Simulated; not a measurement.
# CsCu2I3 (Cmcm): a sound gap and some common mistakes

Aim: a reference run on CsCu2I3 (Cmcm), then inputs with one mistake each.

Calculated with an electronic-structure code; DFT, r2SCAN, plane waves, PAW.

## 1. The starting structure

It takes space group Cmcm (No. 63, orthorhombic). The conventional cell has a = 10.548 Å, b = 13.172 Å, c = 6.097 Å, α = 90.00°, β = 90.00°, γ = 90.00°. Nearest to Cs lie 10 I at 3.88 to 4.47 Å. Nearest to Cu lie 4 I at 2.60 to 2.70 Å. Nearest to I lie 4 Cu at 2.70 Å and 2 Cs at 4.09 Å. Nearest to I lie 2 Cu at 2.60 Å and 4 Cs at 3.88 to 4.47 Å. Farther neighbours and most contacts between anions are not listed.

The cell and positions come from the Crystallography Open Database and are kept as given unless a step says otherwise. Spin-orbit coupling is left out unless a step names it. The default PAW set here is soft_2. Its files were made with PBE.

## 2. The sound run: r2SCAN bands

The cheap functional maps the bands first; the places of the edges decide which points the dearer methods must see.

File input.yaml:

```yaml
crystal:
  lattice:
    - [5.27395, -6.58625, 0.0]
    - [5.27395, 6.58625, 0.0]
    - [0.0, 0.0, 6.09718]
  atoms:
    - { symbol: Cs, position: [0.3278, 0.6722, 0.25] }
    - { symbol: Cs, position: [0.6722, 0.3278, 0.75] }
    - { symbol: Cu, position: [0.851, 0.851, 0.0] }
    - { symbol: Cu, position: [0.149, 0.149, 0.5] }
    - { symbol: Cu, position: [0.149, 0.149, 0.0] }
    - { symbol: Cu, position: [0.851, 0.851, 0.5] }
    - { symbol: I, position: [0.8796, 0.1204, 0.25] }
    - { symbol: I, position: [0.1204, 0.8796, 0.75] }
    - { symbol: I, position: [0.836, 0.598, 0.25] }
    - { symbol: I, position: [0.164, 0.402, 0.75] }
    - { symbol: I, position: [0.598, 0.836, 0.75] }
    - { symbol: I, position: [0.402, 0.164, 0.25] }
kpoints:
  mp_grid: { grid: [4, 4, 4] }
  band_path:
    path:
      - [[0.0, 0.0, 0.0], [-0.5, 0.5, 0.0], [-0.41030077, 0.58969923, 0.0]]
      - [[0.41030077, 0.41030077, 0.0], [0.0, 0.0, 0.0], [0.0, 0.0, 0.5], [0.41030077, 0.41030077, 0.5]]
      - [[-0.41030077, 0.58969923, 0.5], [-0.5, 0.5, 0.5], [-0.5, 0.5, 0.0]]
      - [[0.0, 0.0, 0.0], [0.0, 0.5, 0.0], [0.0, 0.5, 0.5], [0.0, 0.0, 0.5], [-0.5, 0.5, 0.5]]
    npoints: 10
hamiltonian:
  xc: r2scan
scf:
  occupations: { method: fermi_dirac, width: 0.02 }
  n_extra_bands: 8
output:
  eigenvalues: true
  forces: true
  stress: true
```

Run with:

```bash
$ dft run input.yaml --threads 24 --pin off --max-ram 82944MiB --backend cuda --events-out ev --progress --plain --runs-dir out --devices 1 --max-vram 78GiB
```

Numbers of over 12 decimals in the logs are rounded to 6 here.

What it wrote:

```text
scf.n_extra_bands = 8 over 98 filled bands (N_el = 196.0): the run solves 106 bands
GPUs: using 1 of 1 available (devices: 1).
Engine: dft, aarch64-unknown-linux-gnu
Pseudopotentials: kind: paw
Pseudopotential: Cs, paw, valence charge 9, recommended cutoff 500 eV (meta_gga), Cs.paw
Pseudopotential: Cu, paw, valence charge 19, recommended cutoff 500 eV (meta_gga), Cu.paw
Pseudopotential: I, paw, valence charge 17, recommended cutoff 500 eV (meta_gga), I.paw
Functional definition: r2SCAN
  parameter k0 = 0.174
  parameter k1 = 0.065
  parameter a1 = 4.9479
  exchange = r2scan_x(k0 = k0, k1 = k1, a1 = a1)
  correlation = r2scan_c
[...]
Crystal: 12 atoms, lattice volume = 423.578 Å³
Basis set: ecut = 500 eV, 10765 PW (Γ), exchange–correlation on 256×256×180 points (64 copies of the dense FFT grid, shifted against one another)
Bands: 106, of which v1, the nominal top of the filled ones, is band 98 counted from 1 (97 counted from 0)
Symmetry: 8 space group operations
Space group: Cmcm (ITA 63), of the structure as read, at distance tolerance 7.5e-5 Å
k-points: 21 of 64
Non-local potential: Cs, projectors of the file, l = 0: 3, l = 1: 2, l = 2: 2, l = 3: 2
Non-local potential: Cu, projectors of the file, l = 0: 3, l = 1: 2, l = 2: 3, l = 3: 1
Non-local potential: I, projectors of the file, l = 0: 2, l = 1: 2, l = 2: 2, l = 3: 2
PAW form: soft (Blöchl's): semilocal exchange-correlation on the pseudo side does not see the compensation charge
PAW frozen core: Cs, regenerated for the run's functional (the file was generated under x = pbe(κ = 0.804, μ = 0.219515), c = pbe(β = 0.066725))
PAW frozen core: Cu, regenerated for the run's functional (the file was generated under x = pbe(κ = 0.804, μ = 0.219515), c = pbe(β = 0.066725))
PAW frozen core: I, regenerated for the run's functional (the file was generated under x = pbe(κ = 0.804, μ = 0.219515), c = pbe(β = 0.066725))
PAW one-centre angular grid: Cs, 302 points (default); XC on 160 Gauss nodes
PAW one-centre angular grid: Cu, 590 points (default); XC on 160 Gauss nodes
PAW one-centre angular grid: I, 590 points (default); XC on 160 Gauss nodes
Initial density: superposition of atomic densities (neutral atoms: chi_scale 0, normalization atom), corrected by the library's trained network
Initial wavefunctions: pseudopotential atomic-orbital guess
[...]
Functional: x = r2scan, c = r2scan; τ floored in thin density (d = 2e-4 eV/Å³)
SCF iter   1: F=—  HF=-83073.818213 eV  |F-HF|=—  |Δ(HF+E_count)|=         —  Δρ=1.66e-2  dr2=6.98e-1  dr2_τ=7.67e-3  ethr=1.77e-3  ⟨swp⟩=7.5  Hψ=9584  notcnv=0
[...]
E_xc         = -1376.171607
  E_vxc        = -1596.326428  (∫ρ·V_xc dr)
  E_paw        = -45994.141216  (= ΣΔE_a)
  E_vpaw       = -4685.377968  (= ΣTr[D̂ρ^β])
  E_aug_tail   = 0.000415  (compensation charges beyond the density's cutoff)
  E_vtau       = 96.109057  (kinetic-family band-sum trace: ∫τ·v_τ [+ j·A + Jᵃ·Aᵃ] dr)
  E_ewald      = -15935.267565
  E_core_change = -0.666355  (= ΣΔE_core)
  E_smearing   = -0.000000  (= −TS)
  E_closure    = -0.000000  (closes the sum)
  Σ components = -83073.734950   (vs F -83073.734950, Δ=0.00e0)
--- Forces (eV/Å), atoms counted from 1 ---
  atom   1  Cs     0.00000000     0.00013092     0.00000000
  atom   2  Cs    -0.00000000    -0.00013092    -0.00000000
  atom   3  Cu     0.11299644     0.00000000     0.00000000
  atom   4  Cu    -0.11299644     0.00000000     0.00000000
  atom   5  Cu    -0.11299644    -0.00000000    -0.00000000
  atom   6  Cu     0.11299644     0.00000000    -0.00000000
  atom   7  I     -0.00000000    -0.17752467     0.00000000
  atom   8  I      0.00000000     0.17752467    -0.00000000
  atom   9  I      0.05464735     0.01938847    -0.00000000
  atom  10  I     -0.05464735    -0.01938847     0.00000000
  atom  11  I      0.05464735    -0.01938847     0.00000000
  atom  12  I     -0.05464735     0.01938847    -0.00000000
  max |Σ_I F_I| component: 6.94e-18 eV/Å
--- Stress (GPa, compression-positive) ---
       -0.077427       0.000000      -0.000000
        0.000000       0.052851       0.000000
       -0.000000       0.000000      -0.283222
  P = ⅓ Tr σ = -0.1026 GPa (-1.026 kbar)
--- Band table (eV; the first three rows and the last of 21) ---
  k-point 0: bands = ["-108.6262", "-108.6261", "-108.6259", "-108.6258", "-64.5125", "-64.5123", "-64.5063", "-64.5061", "-64.4990", "-64.4985", "-64.4970", "-64.4965", "-64.4932", "-64.4930", "-64.4924", "-64.4923", "-40.0834", "-40.0830", "-40.0776", "-40.0775", "-40.0762", "-40.0761", "-40.0697", "-40.0697", "-40.0642", "-40.0641", "-39.5948", "-39.5948", "-39.5945", "-39.5945", "-39.5918", "-39.5918", "-39.5918" [...]
  k-point 1: bands = ["-108.6262", "-108.6261", "-108.6259", "-108.6259", "-64.5116", "-64.5114", "-64.5072", "-64.5070", "-64.4990", "-64.4986", "-64.4969", "-64.4965", "-64.4931", "-64.4929", "-64.4925", "-64.4924", "-40.0833", "-40.0831", "-40.0776", "-40.0775", "-40.0762", "-40.0761", "-40.0697", "-40.0697", "-40.0641", "-40.0641", "-39.5948", "-39.5947", "-39.5946", "-39.5945", "-39.5918", "-39.5918", "-39.5918" [...]
  k-point 2: bands = ["-108.6260", "-108.6260", "-108.6260", "-108.6260", "-64.5094", "-64.5094", "-64.5092", "-64.5092", "-64.4988", "-64.4988", "-64.4967", "-64.4967", "-64.4928", "-64.4928", "-64.4927", "-64.4927", "-40.0832", "-40.0832", "-40.0776", "-40.0776", "-40.0762", "-40.0762", "-40.0697", "-40.0697", "-40.0641", "-40.0641", "-39.5947", "-39.5947", "-39.5946", "-39.5946", "-39.5918", "-39.5918", "-39.5918" [...]
  k-point 20: bands = ["-108.6260", "-108.6260", "-108.6260", "-108.6260", "-64.5094", "-64.5094", "-64.5092", "-64.5092", "-64.4988", "-64.4988", "-64.4967", "-64.4967", "-64.4928", "-64.4928", "-64.4927", "-64.4927", "-40.0832", "-40.0832", "-40.0776", "-40.0776", "-40.0762", "-40.0762", "-40.0697", "-40.0697", "-40.0641", "-40.0641", "-39.5947", "-39.5947", "-39.5946", "-39.5946", "-39.5918", "-39.5918", "-39.5918 [...]
[key lines of the parts left out:]
SCF converged after 9 iterations
Free energy (F): -83073.734950 eV
Fermi energy:    7.490012 eV
```

Run time: 4.2 s. Hardware: 1 × NVIDIA GB200 (shared by 2 runs) with 24 threads of Arm Neoverse V2, shared host; peak memory 1.6 GiB; 32 s of CPU time.

Reading the cycles: dr2 is the Hartree energy of the density residual (eV), the measure of convergence; HF is the Harris–Foulkes estimate of the energy, which meets the free energy F at convergence.

Numbers from this step:

| Item | Value |
| --- | --- |
| pressure | -0.1026 GPa |
| filled bands | 98 |
| gap | 2.497 eV |
| valence top at | Γ |
| conduction bottom at | Γ |
| least direct gap | 2.497 eV |

The gap is direct, at Γ.

## 3. Faulty input 1

File input.yaml:

```yaml
crystal:
  lattice:
    - [9.9663209651, -12.4462085261, 0.0]
    - [9.9663209651, 12.4462085261, 0.0]
    - [0.0, 0.0, 11.5220001824]
  atoms:
    - { symbol: Cs, position: [0.3278, 0.6722, 0.25] }
    - { symbol: Cs, position: [0.6722, 0.3278, 0.75] }
    - { symbol: Cu, position: [0.851, 0.851, 0.0] }
    - { symbol: Cu, position: [0.149, 0.149, 0.5] }
    - { symbol: Cu, position: [0.149, 0.149, 0.0] }
    - { symbol: Cu, position: [0.851, 0.851, 0.5] }
    - { symbol: I, position: [0.8796, 0.1204, 0.25] }
    - { symbol: I, position: [0.1204, 0.8796, 0.75] }
    - { symbol: I, position: [0.836, 0.598, 0.25] }
    - { symbol: I, position: [0.164, 0.402, 0.75] }
    - { symbol: I, position: [0.598, 0.836, 0.75] }
    - { symbol: I, position: [0.402, 0.164, 0.25] }
kpoints:
  mp_grid: { grid: [2, 2, 2] }
hamiltonian:
  xc: r2scan
scf:
  occupations: { method: fermi_dirac, width: 0.1 }
  n_extra_bands: 8
  max_iter: 50
output:
  eigenvalues: true
  forces: true
  stress: true
```

What it wrote:

```text
[...]
GPUs: using 1 of 1 available (devices: 1).
[...]
Crystal: 12 atoms, lattice volume = 2858.445 Å³
Basis set: ecut = 500 eV, 72459 PW (Γ), exchange–correlation on 480×480×360 points (64 copies of the dense FFT grid, shifted against one another)
Bands: 106, of which v1, the nominal top of the filled ones, is band 98 counted from 1 (97 counted from 0)
Symmetry: 8 space group operations
[...]
k-points: 6 of 8
[...]
SCF iter   1: F=—  HF=-83054.353075 eV  |F-HF|=—  |Δ(HF+E_count)|=         —  Δρ=1.22e-2  dr2=1.87e1  dr2_τ=3.68e-2  ethr=1.77e-3  ⟨swp⟩=8.0  Hψ=2458  notcnv=0
[...]
SCF iter   7: F=—  HF=-83049.287713 eV  |F-HF|=—  |Δ(HF+E_count)|=   7.80e-2  Δρ=3.18e-3  dr2=2.40e0  dr2_τ=6.05e-3  ethr=1.66e-3  ⟨swp⟩=3.2  Hψ=672  notcnv=0
[...]
SCF iter  15: F=—  HF=-83049.183039 eV  |F-HF|=—  |Δ(HF+E_count)|=   1.66e-3  Δρ=4.19e-6  dr2=4.22e-6  dr2_τ=8.96e-9  ethr=3.13e-9  ⟨swp⟩=1.8  Hψ=783  notcnv=0
[...]
SCF iter  17: F=-83049.183039 eV  HF=-83049.183039 eV  |F-HF|=1.56e-9  |Δ(HF+E_count)|=   5.00e-8  Δρ=3.19e-7  dr2=3.74e-9  dr2_τ=2.35e-10  ethr=5.10e-11  ⟨swp⟩=14.0  Hψ=3862  notcnv=0
SCF 1 converged in 17 iterations: F = -83049.183039 eV  dr2 = 3.74e-9
[...]
SCF converged after 17 iterations
Free energy (F): -83049.183039 eV
[...]
Internal energy: -83048.449786 eV  (E = F + TS)
E sigma→0 (E₀):  -83048.816412 eV
Entropy (-TS):   -0.733254 eV (-61.104 meV/atom)
Fermi energy:    -3.337219 eV
[...]
--- Forces (eV/Å), atoms counted from 1 ---
  atom   1  Cs     0.00000000     0.06864678     0.00000000
  atom   2  Cs     0.00000000    -0.06864678     0.00000000
  atom   3  Cu    -0.04768385     0.00000000     0.00000000
  atom   4  Cu     0.04768385    -0.00000000     0.00000000
  atom   5  Cu     0.04768385    -0.00000000    -0.00000000
  atom   6  Cu    -0.04768385     0.00000000     0.00000000
  atom   7  I      0.00000000    -0.34930378     0.00000000
  atom   8  I      0.00000000     0.34930378     0.00000000
  atom   9  I      0.19001627     0.26780386     0.00000000
  atom  10  I     -0.19001627    -0.26780386     0.00000000
  atom  11  I      0.19001627    -0.26780386     0.00000000
  atom  12  I     -0.19001627     0.26780386     0.00000000
  max |Σ_I F_I| component: 1.11e-16 eV/Å
--- Stress (GPa, compression-positive) ---
       -0.357628       0.000000       0.000000
        0.000000      -0.356615       0.000000
        0.000000       0.000000      -0.406490
  P = ⅓ Tr σ = -0.3736 GPa (-3.736 kbar)
--- Band table (eV; the first three rows and the last of 6) ---
[...]
```

The job ended after 3.6 s (1 × NVIDIA GB200 (shared by 2 runs) with 24 threads; peak memory 2.3 GiB; 12 s of CPU time).

It printed:

- Fermi energy: -3.337 eV
- pressure: -0.3736 GPa
- gap: 0.4285 eV
- least direct gap: 0.4298 eV

What is wrong here?

The run ended normally, though the input holds a fault or crude settings.

The fault: lattice typed in bohr. The numbers were read as ångström, so the cell is 1.89 times too long in every direction and the atoms are nearly free. The gap by band count reads 0.43 eV against 2.50 eV.

## 4. Faulty input 2

input.yaml: that of step 3 with these lines changed.

```diff
@@ -2,5 +2,5 @@
   lattice:
-    - [9.9663209651, -12.4462085261, 0.0]
-    - [9.9663209651, 12.4462085261, 0.0]
-    - [0.0, 0.0, 11.5220001824]
+    - [5.27395, -6.58625, 0.0]
+    - [5.27395, 6.58625, 0.0]
+    - [0.0, 0.0, 6.09718]
   atoms:
@@ -19,9 +19,8 @@
 kpoints:
-  mp_grid: { grid: [2, 2, 2] }
+  mp_grid: { grid: [4, 4, 4] }
 hamiltonian:
-  xc: r2scan
+  xc: hse
 scf:
-  occupations: { method: fermi_dirac, width: 0.1 }
+  occupations: { method: fixed }
   n_extra_bands: 8
-  max_iter: 50
 output:
```

What it wrote:

```text
Error: YAML parse error: error: line 22 column 7: hamiltonian.xc: unknown variant `hse`, expected one of `lda`, `lda-pw`, `pw92`, `pbe`, `pbesol`, `rpbe`, `revpbe`, `blyp`, `pbe0`, `revpbe0`, `b3lyp`, `b3lyp5`, `hse06`, `wpbeh`, `hiss`, `lc_wpbe`, `cam_b3lyp`, `hf`, `r2scan`, `r2scanh`, `r2scan0`, `r2scan50`
  --> <input>:22:7
   |
20 |   mp_grid: { grid: [4, 4, 4] }
21 | hamiltonian:
22 |   xc: hse
   |       ^ hamiltonian.xc: unknown variant `hse`, expected one of `lda`, `lda-pw`, `pw92`, `pbe`, `pbesol`, `rpbe`, `revpbe`, `blyp`, `pbe0`, `revpbe0`, `b3lyp`, `b3lyp5`, `hse06`, `wpbeh`, `hiss`, `lc_wpbe`, `cam_b3lyp`, `hf`, `r2scan`, `r2scanh`, `r2scan0`, `r2scan50`
23 | scf:
24 |   occupations: { method: fixed }
   |
```

The job ended after 0.02 s (24 threads; peak memory 0.018 GiB).

**Question.** What is the fault?

The run ended with an error.

The program's message: “Error: YAML parse error: error: line 22 column 7: hamiltonian.xc: unknown variant `hse`, expected one of `lda`, `lda-pw`, `pw92`, `pbe`, `pbesol`, `rpbe`, `revpbe`, `blyp`, `pbe0`, `revpbe0`, `b3lyp`, …”

The fault: a key or word of another program. The word belongs to another program; here the wavefunction cutoff is basis.ecutwfc, the mesh kpoints.mp_grid and the screened hybrid hse06.

(Continued in part 2 of 2.)

[Paths, hosts, dates, memory and timing lines, banners, echoed tables and standing remarks are left out of the program output.]

[Logs are printed without paths, hosts, clocks, repeated set-up lines and the standing remarks that a program may print on its own settings, such as how far it seeks lower states.]

[Runs of the session that timed out or met a known fault of the program may be left out.]

[Cells called generated may have been cut or substituted from an entry of the Crystallography Open Database or the Materials Project.]

[Hosts, paths, dates, database ids (printed as entryN), source tags and the programs' standing remarks are cut or masked in the printed files.]
